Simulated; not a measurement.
## PIr2 (Fm-3m): heat capacity C_V against temperature, fitted and tested on a withheld row

The database entry behind the starting cell differs from later determinations by our own check (0.1 to 0.3 % short, probably kX units), so it need not match the best structure at ambient conditions.

System: PIr2 (Fm-3m), 1 P and 2 Ir in the cell. Cell as run: a = 3.912, b = 3.912, c = 3.912 Å, angles 60.0, 60.0, 60.0°, 3 atoms. From the study “Lattice dynamics of PIr2 (Fm-3m)”.

Method: DFT PBEsol, scalar-relativistic, plane waves, PAW; PAW set soft_1. Settings shared by all rows: cutoff 420 eV, 16×16×16 k-mesh, 4×4×4 q-mesh, Methfessel-Paxton occupations, smearing width 0.2 eV, PAW set soft 1. The phonon runs are without spin polarisation, although the cell has an odd electron count. Spin-orbit coupling is left out, which can matter for the heavy elements here. These are harmonic frequencies at zero temperature: anharmonic shifts, linewidths and thermal expansion are left out.

Harmonic thermodynamic functions per atom, from the density of states. Interpolated from a 4×4×4 q mesh.

The table, with one value held back:

| temperature (K) | heat capacity C_V (J/mol-atom/K) |
| --- | --- |
| 0 | 0.00 |
| 50 | 6.23 |
| 100 | 13.57 |
| 200 | 20.25 |
| 300 | 22.57 |
| 400 | 23.54 |
| 500 | ? |
| 600 | 24.30 |
| 700 | 24.46 |
| 800 | 24.57 |
| 900 | 24.65 |
| 1000 | 24.70 |

Q: Choose a law, fit it, and give the withheld heat capacity C_V (temperature = 500 K).

**Law.** At high temperature the harmonic heat capacity approaches 3R as C_V = 3R (1 − Θ²/20T² + b/T⁴), a parabola in 1/T², with Θ the second-moment Debye temperature. Only rows above 0.85 × 3R are used. In symbols, C_V = c0 + c1 w + c2 w², w = 10⁴/T², with heat capacity C_V in J/mol-atom/K.

**Fit.** Least squares on 7 rows gives c0 = 24.9356, c1 = -23.6114 and c2 = 20.8664.

| temperature (K) | w | computed | fit | computed − fit |
| --- | --- | --- | --- | --- |
| 300 | 0.11111 | 22.57 | 22.570 | 0.000 |
| 400 | 0.0625 | 23.54 | 23.541 | -0.001 |
| 600 | 0.027778 | 24.30 | 24.296 | 0.004 |
| 700 | 0.020408 | 24.46 | 24.462 | -0.002 |
| 800 | 0.015625 | 24.57 | 24.572 | -0.002 |
| 900 | 0.012346 | 24.65 | 24.647 | 0.003 |
| 1000 | 0.01 | 24.70 | 24.702 | -0.002 |

The intercept, 24.94, stands against 3R = 24.94 J/(mol K). From the linear term, Θ = √(−20 × 10⁴ c1 / c0) = 435 K.

**Prediction.** At temperature = 500 K, w = 0.04, so the law predicts 24.025 J/mol-atom/K. The computed value is 24.02 J/mol-atom/K, within one unit of its last digit of the prediction. The row lies between fitted rows, so this is an interpolation. The miss is of the size of the rounding of the printed values.

Run time: 21 min on 4 threads of Arm Neoverse V2, shared host (DFPT phonons, PBEsol, PIr2, 3 atoms, k-mesh 16×16×16, cutoff 420 eV, q-mesh 4×4×4).

[Hosts, paths, dates, database ids (printed as entryN), source tags and the programs' standing remarks are cut or masked in the printed files.]
